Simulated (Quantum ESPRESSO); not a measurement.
# S K ELNES/XANES of Cu3AsS4 (P-43m) from DFT

Aim: the near-edge shape at the S K edge of Cu3AsS4 (P-43m), and what the core hole does to it.

Program: Quantum ESPRESSO 7.5. Level of theory: X-ray absorption near-edge structure, plane-wave PAW PBEsol, one-electron final states by a Lanczos continued fraction. Results are calculated unless marked as measured.

## Step 1: Set-up

It takes space group P-43m (No. 215, cubic). The conventional cell has a = 5.259 Å, b = 5.259 Å, c = 5.259 Å, α = 90.00°, β = 90.00°, γ = 90.00°. As has 4 S at 2.30 Å nearest. Nearest to Cu lie 4 S at 2.27 Å. S has 3 Cu at 2.27 Å and 1 As at 2.30 Å nearest. Farther neighbours and most contacts between anions are not listed.

## Step 2: The field without a hole

A plain self-consistent run shows whether there is a gap, which decides the set-up of the core-hole run.

The PAW data sets are made with ld1.x, with reconstruction data.

Contents of scf.in:

```
&control
   calculation='scf', prefix='x', pseudo_dir='../pp', outdir='tmp', tprnfor=.true.
/
&system
   ibrav=0, nat=8, ntyp=4, nbnd=38
   ecutwfc=45, ecutrho=260
   occupations='smearing', smearing='mv', degauss=0.015
/
&electrons
   conv_thr=8.0e-08, electron_maxstep=120
   mixing_beta=0.5
/
ATOMIC_SPECIES
As 1.0 As.pbesol-n-kjpaw.UPF
Cu 1.0 Cu.pbesol-dn-kjpaw.UPF
S3 1.0 S.pbesol-nl-kjpaw.UPF
S 1.0 S.pbesol-nl-kjpaw.UPF
CELL_PARAMETERS angstrom
  5.25920823 0.00000000 0.00000000
  0.00000000 5.25920823 0.00000000
  0.00000000 0.00000000 5.25920823
ATOMIC_POSITIONS crystal
As   0.00000000 0.00000000 0.00000000
Cu   0.50000000 0.00000000 0.50000000
Cu   0.50000000 0.50000000 0.00000000
Cu   0.00000000 0.50000000 0.50000000
S3   0.25267768 0.25267768 0.25267768
S    0.74732232 0.25267768 0.74732232
S    0.74732232 0.74732232 0.25267768
S    0.25267768 0.74732232 0.74732232
K_POINTS automatic
5 5 5 0 0 0
```

Run with:

```bash
OMP_NUM_THREADS=1 mpirun --oversubscribe --bind-to none -np 4 pw.x -nk 4 -in scf.in > scf.out
```

Output:

```text
     [... banner and references ...]
using ibrav=0 with symmetry is DISCOURAGED, use correct ibrav instead

     G-vector sticks info
     --------------------

     Using Slab Decomposition

     bravais-lattice index     =            0
     lattice parameter (alat)  =       9.9385  a.u.
     unit-cell volume          =     981.6523 (a.u.)^3
     number of atoms/cell      =            8
     number of atomic types    =            4
     number of electrons       =        62.00
     number of Kohn-Sham states=           38
     kinetic-energy cutoff     =      45.0000  Ry
     charge density cutoff     =     260.0000  Ry
     scf convergence threshold =      8.0E-08
     mixing beta               =       0.5000
     number of iterations used =            8  plain     mixing
     Exchange-correlation= SLA  PW   PSX  PSC
                           (   1   4  10   8   0   0   0)

     celldm(1)=   9.938463  celldm(2)=   0.000000  celldm(3)=   0.000000
     celldm(4)=   0.000000  celldm(5)=   0.000000  celldm(6)=   0.000000

     crystal axes: (cart. coord. in units of alat)
               a(1) = (   1.000000   0.000000   0.000000 )
               a(2) = (   0.000000   1.000000   0.000000 )
               a(3) = (   0.000000   0.000000   1.000000 )

     reciprocal axes: (cart. coord. in units 2 pi/alat)
               b(1) = (  1.000000  0.000000  0.000000 )
               b(2) = (  0.000000  1.000000  0.000000 )
               b(3) = (  0.000000  0.000000  1.000000 )

     PseudoPot. #1 for As:     Pseudo is Projector augmented-wave + core cor, Zval =  5.0

     PseudoPot. #2 for Cu:     Pseudo is Projector augmented-wave + core cor, Zval = 11.0

     ../pp/S.pbesol-nl-kjpaw.UPF
     Pseudo is Projector augmented-wave + core cor, Zval =  6.0
     Shape of augmentation charge: PSQ
     Using radial grid of 1151 points,  4 beta functions with:
                l(1) =   0
                l(2) =   0
                l(3) =   1
                l(4) =   1
     Q(r) pseudized with 0 coefficients

     ../pp/S.pbesol-nl-kjpaw.UPF
     Pseudo is Projector augmented-wave + core cor, Zval =  6.0
     Shape of augmentation charge: PSQ
     Using radial grid of 1151 points,  4 beta functions with:
                l(1) =   0
                l(2) =   0
                l(3) =   1
                l(4) =   1
     Q(r) pseudized with 0 coefficients

     atomic species   valence    mass     pseudopotential
     As                5.00     1.00000     As( 1.00)
     Cu               11.00     1.00000     Cu( 1.00)
     S3                6.00     1.00000     S ( 1.00)
     S                 6.00     1.00000     S ( 1.00)

      6 Sym. Ops. (no inversion) found

   Cartesian axes

     site n.     atom                  positions (alat units)
         1        As     tau(   1) = (   0.0000000   0.0000000   0.0000000  )
         2        Cu     tau(   2) = (   0.5000000   0.0000000   0.5000000  )
         3        Cu     tau(   3) = (   0.5000000   0.5000000   0.0000000  )
         4        Cu     tau(   4) = (   0.0000000   0.5000000   0.5000000  )
         5        S3     tau(   5) = (   0.2526777   0.2526777   0.2526777  )
         6        S      tau(   6) = (   0.7473223   0.2526777   0.7473223  )
         7        S      tau(   7) = (   0.7473223   0.7473223   0.2526777  )
         8        S      tau(   8) = (   0.2526777   0.7473223   0.7473223  )

     number of k points=    19  Marzari-Vanderbilt smearing, width (Ry)=  0.0150
                       cart. coord. in units 2pi/alat
        k(    1) = (   0.0000000   0.0000000   0.0000000), wk =   0.0160000
        k(    2) = (   0.0000000   0.0000000   0.2000000), wk =   0.0960000
        k(    3) = (   0.0000000   0.0000000   0.4000000), wk =   0.0960000
        k(    4) = (   0.0000000   0.2000000   0.2000000), wk =   0.0960000
        k(    5) = (   0.0000000   0.2000000   0.4000000), wk =   0.1920000
[...]
Checking if some PAW data can be deallocated...

     per-process dynamical memory:    77.4 Mb

     Self-consistent Calculation

     iteration #  1     ecut=    45.00 Ry     beta= 0.50
     Davidson diagonalization with overlap
     ethr =  1.00E-02,  avg # of iterations =  4.4

     Threshold (ethr) on eigenvalues was too large:
     Diagonalizing with lowered threshold

     Davidson diagonalization with overlap
     ethr =  3.83E-04,  avg # of iterations =  3.8

     total energy              =   -1064.05300231 Ry
     estimated scf accuracy    <       0.23998599 Ry

     iteration #  2     ecut=    45.00 Ry     beta= 0.50
     Davidson diagonalization with overlap
     ethr =  3.87E-04,  avg # of iterations =  4.2

     total energy              =   -1064.10432973 Ry
     estimated scf accuracy    <       0.07190755 Ry

     iteration #  3     ecut=    45.00 Ry     beta= 0.50
     Davidson diagonalization with overlap
     ethr =  1.16E-04,  avg # of iterations =  3.6

     total energy              =   -1064.11603639 Ry
     estimated scf accuracy    <       0.01005305 Ry

     iteration #  4     ecut=    45.00 Ry     beta= 0.50
     Davidson diagonalization with overlap
     ethr =  1.62E-05,  avg # of iterations =  6.7

     total energy              =   -1064.11593429 Ry
     estimated scf accuracy    <       0.01823941 Ry

     iteration #  5     ecut=    45.00 Ry     beta= 0.50
[...]
total energy              =   -1064.11859553 Ry
     estimated scf accuracy    <       0.00035010 Ry

     iteration #  6     ecut=    45.00 Ry     beta= 0.50
[...]
total energy              =   -1064.11863903 Ry
     estimated scf accuracy    <       0.00002888 Ry

     iteration #  7     ecut=    45.00 Ry     beta= 0.50
[...]
total energy              =   -1064.11864898 Ry
     estimated scf accuracy    <       0.00000123 Ry

     iteration #  8     ecut=    45.00 Ry     beta= 0.50
     Davidson diagonalization with overlap
     ethr =  1.98E-09,  avg # of iterations =  5.1

     total energy              =   -1064.11864986 Ry
     estimated scf accuracy    <       0.00000202 Ry

     iteration #  9     ecut=    45.00 Ry     beta= 0.50
     Davidson diagonalization with overlap
     ethr =  1.98E-09,  avg # of iterations =  2.0

     total energy              =   -1064.11864992 Ry
     estimated scf accuracy    <       0.00000021 Ry

     iteration # 10     ecut=    45.00 Ry     beta= 0.50
     Davidson diagonalization with overlap
     ethr =  3.42E-10,  avg # of iterations =  2.1

     End of self-consistent calculation

          k = 0.0000 0.0000 0.0000 (  4945 PWs)   bands (ev):

    -8.3387  -5.9714  -5.9714  -5.9713  -3.5627   1.3486   1.3486   1.9391
     1.9391   1.9391   3.1310   3.1310   3.1310   3.3786   3.3786   3.3786
     3.7625   4.8663   4.8663   5.0353   5.0353   5.0353   5.1403   5.1403
     5.1490   5.6329   5.6330   5.6330   7.1148   7.4844   7.4844   7.4844
     8.7503   8.7503   8.7503  10.2345  11.1457  11.1457

     [... bands of 18 further k-points ...]

     the Fermi energy is     7.3298 ev

!    total energy              =   -1064.11864996 Ry
     total all-electron energy =    -17629.337644 Ry
     estimated scf accuracy    <       0.00000001 Ry
     smearing contrib. (-TS)   =       0.00207731 Ry
     internal energy E=F+TS    =   -1064.12072727 Ry

     The total energy is F=E-TS. E is the sum of the following terms:
     one-electron contribution =    -179.26463320 Ry
     hartree contribution      =     149.65997357 Ry
     xc contribution           =    -164.03254389 Ry
     ewald contribution        =    -275.32834151 Ry
     one-center paw contrib.   =    -595.15518223 Ry

     convergence has been achieved in  10 iterations

     Forces acting on atoms (cartesian axes, Ry/au):

     atom    1 type  1   force =     0.00000104    0.00000104    0.00000104
     atom    2 type  2   force =    -0.00001083    0.00001416   -0.00001083
     atom    3 type  2   force =    -0.00001083   -0.00001083    0.00001416
     atom    4 type  2   force =     0.00001416   -0.00001083   -0.00001083
     atom    5 type  3   force =     0.00625380    0.00625380    0.00625380
     atom    6 type  4   force =    -0.00625080    0.00625425   -0.00625080
     atom    7 type  4   force =    -0.00625080   -0.00625080    0.00625425
     atom    8 type  4   force =     0.00625425   -0.00625080   -0.00625080

     Total force =     0.021659     Total SCF correction =     0.000119

     XML data file, charge density, pseudopotentials, collected wavefunctions

=------------------------------------------------------------------------------=
   JOB DONE.
=------------------------------------------------------------------------------=
```

It took 17 s on 4 MPI ranks of Intel Xeon 6975P-C (Granite Rapids), shared host; peak memory 0.18 GiB; 68 s of CPU time.

Absorbing atoms carry a label of their own (element plus a letter or digit), as the spectrum program needs them as separate species.

The mesh shows no gap, so the system is treated as a metal and the core electron is put at the Fermi level (neutral cell).

## Step 3: Spectrum without a core hole, S atom 5

This cheap baseline ignores the attraction of the hole: it shows the absorber's empty states as they are in the ground state.

The absorber has 3 Cu at 2.27 Å and 1 As at 2.30 Å (tetrahedral, site symmetry 3m).

Contents of xspectra.in:

```
&input_xspectra
   calculation='xanes_dipole', edge='K'
   prefix='x', outdir='tmp', xiabs=3, xe0=7.3298
   xonly_plot=.false., x_save_file='xanes.sav'
   xniter=3000, xcheck_conv=20, xerror=0.005
   xcoordcrys=.false., xepsilon(1)=1, xepsilon(2)=0, xepsilon(3)=0
/
&plot
   xnepoint=413, xemin=-10, xemax=45, terminator=.true., cut_occ_states=.true.
   xgamma=0.4
/
&pseudos
   filecore='../S.wfc'
/
&cut_occ
   cut_desmooth=0.1, cut_stepl=0.05, cut_stepu=0.05, cut_ierror=1e-5
/
6 6 6 0 0 0
```

Run with:

```bash
OMP_NUM_THREADS=1 mpirun --oversubscribe --bind-to none -np 4 xspectra.x -nk 4 -in xspectra.in > xspectra.out
```

Output:

```text
     [... banner and references ...]
Reading input_file

     calculation: xanes_dipole

     xepsilon  [cartesian coordinates]:   1.000000   0.000000   0.000000

     xonly_plot: FALSE
        => complete calculation: Lanczos + spectrum plot

     filecore (core-wavefunction file): ../S.wfc

     main plot parameters:
        cut_occ_states: TRUE
        gamma_mode:  constant
        -> using xgamma [eV]:  0.40
        xemin [eV]: -10.00
        xemax [eV]:  45.00
        xnepoint:  413
        xe0 [eV]:   7.329800 (energy zero read in input file)

[...]
Results of STEP 1 successfully written in x_save_file
     x_save_file name:
     ->  xanes.sav
     x_save_file version:  2

     ... End STEP 1 ...

     ... Begin STEP 2 ...

     The spectrum is calculated using the following parameters:
        xe0 [eV]:    7.3298
        the occupied states are elimintate from the spectrum
        xemin [eV]: -10.00
        xemax [eV]:  45.00
        xnepoint:  413
        constant broadening parameter [eV]:    0.400
        Core level energy [eV]:  -2472.
         (from electron binding energy of neutral atoms in X-ray data booklet)

     Cross-section successfully written in xanes.dat

     ... End STEP 2 ...

                                END JOB XSpectra
```

Run time: 57 s. Hardware: 4 MPI ranks; peak memory 0.13 GiB; 3.8 min of CPU time.

The S K spectrum, S atom 5, no core hole (energy from the energy zero of the input (xe0, at the border of filled and empty states); intensity scaled to a mean of 1 over the first 20 eV; the points at xe0, where the cut of filled states can leave a spike, are interpolated):

```
E (eV)  intensity
  -2.0       0.06
  -1.5       0.09
  -1.0       0.13
  -0.5       0.23
   0.0       0.63
   0.5       1.02
   1.0       0.76
   1.5       0.62
   2.0       0.93
   2.5       1.33
   3.0       1.19
   3.5       0.68
   4.0       0.58
   4.5       0.77
   5.0       1.09
   5.5       1.18
   6.0       1.27
   6.5       1.25
   7.0       1.29
   7.5       1.35
   8.0       1.44
   8.5       1.41
   9.0       1.36
   9.5       1.26
  10.0       1.01
  10.5       0.90
  11.0       0.92
  11.5       0.85
  12.0       0.78
  12.5       0.74
  13.0       0.73
  13.5       0.68
  14.0       0.77
  14.5       0.95
  15.0       1.01
  15.5       0.94
  16.0       0.96
  16.5       0.97
  17.0       1.09
  17.5       1.09
  18.0       1.01
  18.5       1.08
  19.0       1.06
  19.5       0.90
  20.0       0.86
  20.5       0.83
  21.0       0.85
  21.5       0.81
  22.0       0.74
  22.5       0.71
  23.0       0.65
  23.5       0.66
  24.0       0.73
  24.5       0.79
  25.0       0.76
  25.5       0.82
  26.0       0.76
  26.5       0.68
  27.0       0.65
  27.5       0.63
  28.0       0.68
  28.5       0.77
  29.0       0.87
  29.5       0.86
  30.0       0.90
  30.5       1.01
  31.0       1.06
  31.5       1.11
  32.0       1.24
```

Main maxima below 24 eV (height): 0.5 eV (1.03), 2.7 eV (1.43), 6.2 eV (1.28), 8.2 eV (1.46), 9.2 eV (1.37), 17.2 eV (1.12) and 18.7 eV (1.10). A K edge sees empty p states on the absorber.

## Step 4: Another broadening

The final state's lifetime shortens with energy, so measured features broaden above the edge; the saved Lanczos coefficients are redrawn with a width that grows.

Contents of xspectra_plot.in:

```
&input_xspectra
   calculation='xanes_dipole', edge='K'
   prefix='x', outdir='tmp', xiabs=3, xe0=7.3298
   xonly_plot=.true., x_save_file='xanes.sav'
   xniter=3000, xcheck_conv=20, xerror=0.005
   xcoordcrys=.false., xepsilon(1)=1, xepsilon(2)=0, xepsilon(3)=0
/
&plot
   xnepoint=413, xemin=-10, xemax=45, terminator=.true., cut_occ_states=.true.
   gamma_mode='variable', gamma_energy(1)=4, gamma_energy(2)=25, gamma_value(1)=0.3, gamma_value(2)=2.5
/
&pseudos
   filecore='../S.wfc'
/
&cut_occ
   cut_desmooth=0.1, cut_stepl=0.05, cut_stepu=0.05, cut_ierror=1e-5
/
6 6 6 0 0 0
```

Run with:

```bash
OMP_NUM_THREADS=1 xspectra.x -in xspectra_plot.in > xspectra_plot.out
```

Output:

```text
     [... banner and references ...]
Reading input_file
     -------------------------------------------------------------------------

     calculation: xanes_dipole

     xonly_plot: TRUE
        => only the spectrum plot

     main plot parameters:
        cut_occ_states: TRUE
        gamma_mode:  variable
        -> first, constant up to point ( 4.00, 0.30) [eV]
        -> then, linear up to point (25.00, 2.50) [eV]
        -> finally, constant up to xemax
        xemin [eV]: -10.00
        xemax [eV]:  45.00
        xnepoint:  413
[...]
xemin [eV]: -10.00
        xemax [eV]:  45.00
        xnepoint:  413
        energy-dependent broadening parameter:
         -> first, constant up to point ( 4.00, 0.30) [eV]
         -> then, linear up to point (25.00, 2.50) [eV]
         -> finally, constant up to xemax
        Core level energy [eV]:  -2472.
         (from electron binding energy of neutral atoms in X-ray data booklet)

     Cross-section successfully written in xanes.dat

     -------------------------------------------------------------------------
                                END JOB XSpectra
     -------------------------------------------------------------------------
[key lines of the parts left out:]
Fermi level [eV]:   7.5111
```

It took 2.6 s on 1 MPI rank; peak memory 0.05 GiB.

With a Lorentzian half width 0.3 eV up to 4 eV, rising linearly to 2.5 eV at 25 eV, the maxima are 0.5 eV (1.20), 2.7 eV (1.67), 8.0 eV (1.37) and 17.4 eV (0.97).

## Step 5: Supercell without a hole, the energy reference

The photon energy needs a difference of total energies, so the cell and mesh of the coming hole run are first run without a hole.

Contents of scf.in:

```
&control
   calculation='scf', prefix='x', pseudo_dir='../pp', outdir='tmp', tprnfor=.true.
/
&system
   ibrav=0, nat=16, ntyp=3, nbnd=76
   ecutwfc=45, ecutrho=260
   occupations='smearing', smearing='mv', degauss=0.015
/
&electrons
   conv_thr=1.6e-07, electron_maxstep=120
   mixing_beta=0.5
/
ATOMIC_SPECIES
As 1.0 As.pbesol-n-kjpaw.UPF
Cu 1.0 Cu.pbesol-dn-kjpaw.UPF
S 1.0 S.pbesol-nl-kjpaw.UPF
CELL_PARAMETERS angstrom
  5.25920823 0.00000000 5.25920823
  0.00000000 5.25920823 5.25920823
  -5.25920823 0.00000000 5.25920823
ATOMIC_POSITIONS crystal
As   0.00000000 0.00000000 0.00000000
As   0.50000000 0.00000000 0.50000000
Cu   0.50000000 0.00000000 0.00000000
Cu   0.00000000 0.00000000 0.50000000
Cu   0.00000000 0.50000000 0.50000000
Cu   0.50000000 0.50000000 0.00000000
Cu   0.00000000 0.50000000 0.00000000
Cu   0.50000000 0.50000000 0.50000000
S    0.12633884 0.25267768 0.87366116
S    0.62633884 0.25267768 0.37366116
S    0.62098348 0.25267768 0.87366116
S    0.12098348 0.25267768 0.37366116
S    0.12633884 0.74732232 0.37901652
S    0.62633884 0.74732232 0.87901652
S    0.12633884 0.74732232 0.87366116
S    0.62633884 0.74732232 0.37366116
K_POINTS automatic
5 5 5 0 0 0
```

Run with:

```bash
OMP_NUM_THREADS=1 mpirun --oversubscribe --bind-to none -np 4 pw.x -nk 4 -in scf.in > scf.out
```

Output:

```text
     [... banner and references ...]
[banner, memory and clock lines left out]
Found identity + ( -0.5000  0.0000 -0.5000) symmetry
     This is a supercell, fractional translations are disabled
     using ibrav=0 with symmetry is DISCOURAGED, use correct ibrav instead

     G-vector sticks info

     bravais-lattice index     =            0
     lattice parameter (alat)  =      14.0551  a.u.
     unit-cell volume          =    1963.3047 (a.u.)^3
[...]
atom    1 type  1   force =     0.00000000    0.00000000   -0.00000000
     atom    2 type  1   force =    -0.00000000    0.00000000    0.00000000
     atom    3 type  2   force =     0.00000000   -0.00000157    0.00000000
[...]
atom   15 type  3   force =     0.00702679   -0.00702679   -0.00702679
     atom   16 type  3   force =     0.00704058   -0.00704058   -0.00704058

     Total force =     0.034458     Total SCF correction =     0.000249

     XML data file, charge density, pseudopotentials, collected wavefunctions
[key lines of the parts left out:]
!    total energy              =   -2128.23713217 Ry
the Fermi energy is     7.3225 ev
convergence has been achieved in  10 iterations
```

Wall time 57 s (4 MPI ranks); peak memory 0.33 GiB; 3.8 min of CPU time.

Reference energy: -479718.714 eV with the cores included.

(Continued in part 2 of 3.)

[Banner, clock and machine lines of the logs are left out without a mark of their own.]

[Logs are printed without paths, hosts, clocks, repeated set-up lines and the standing remarks that a program may print on its own settings, such as how far it seeks lower states.]

[Hosts, paths, dates, database ids (printed as entryN), source tags and the programs' standing remarks are cut or masked in the printed files.]

[Lists of maxima count a maximum above −3 eV only where it reaches 4 % of the highest in the window and stands out from its surroundings by 2 % of it (1.5 % where it reaches 55 %); shoulders and weaker maxima are passed over, and of the rest the first, up to two pre-edge ones and the few strongest are named.]
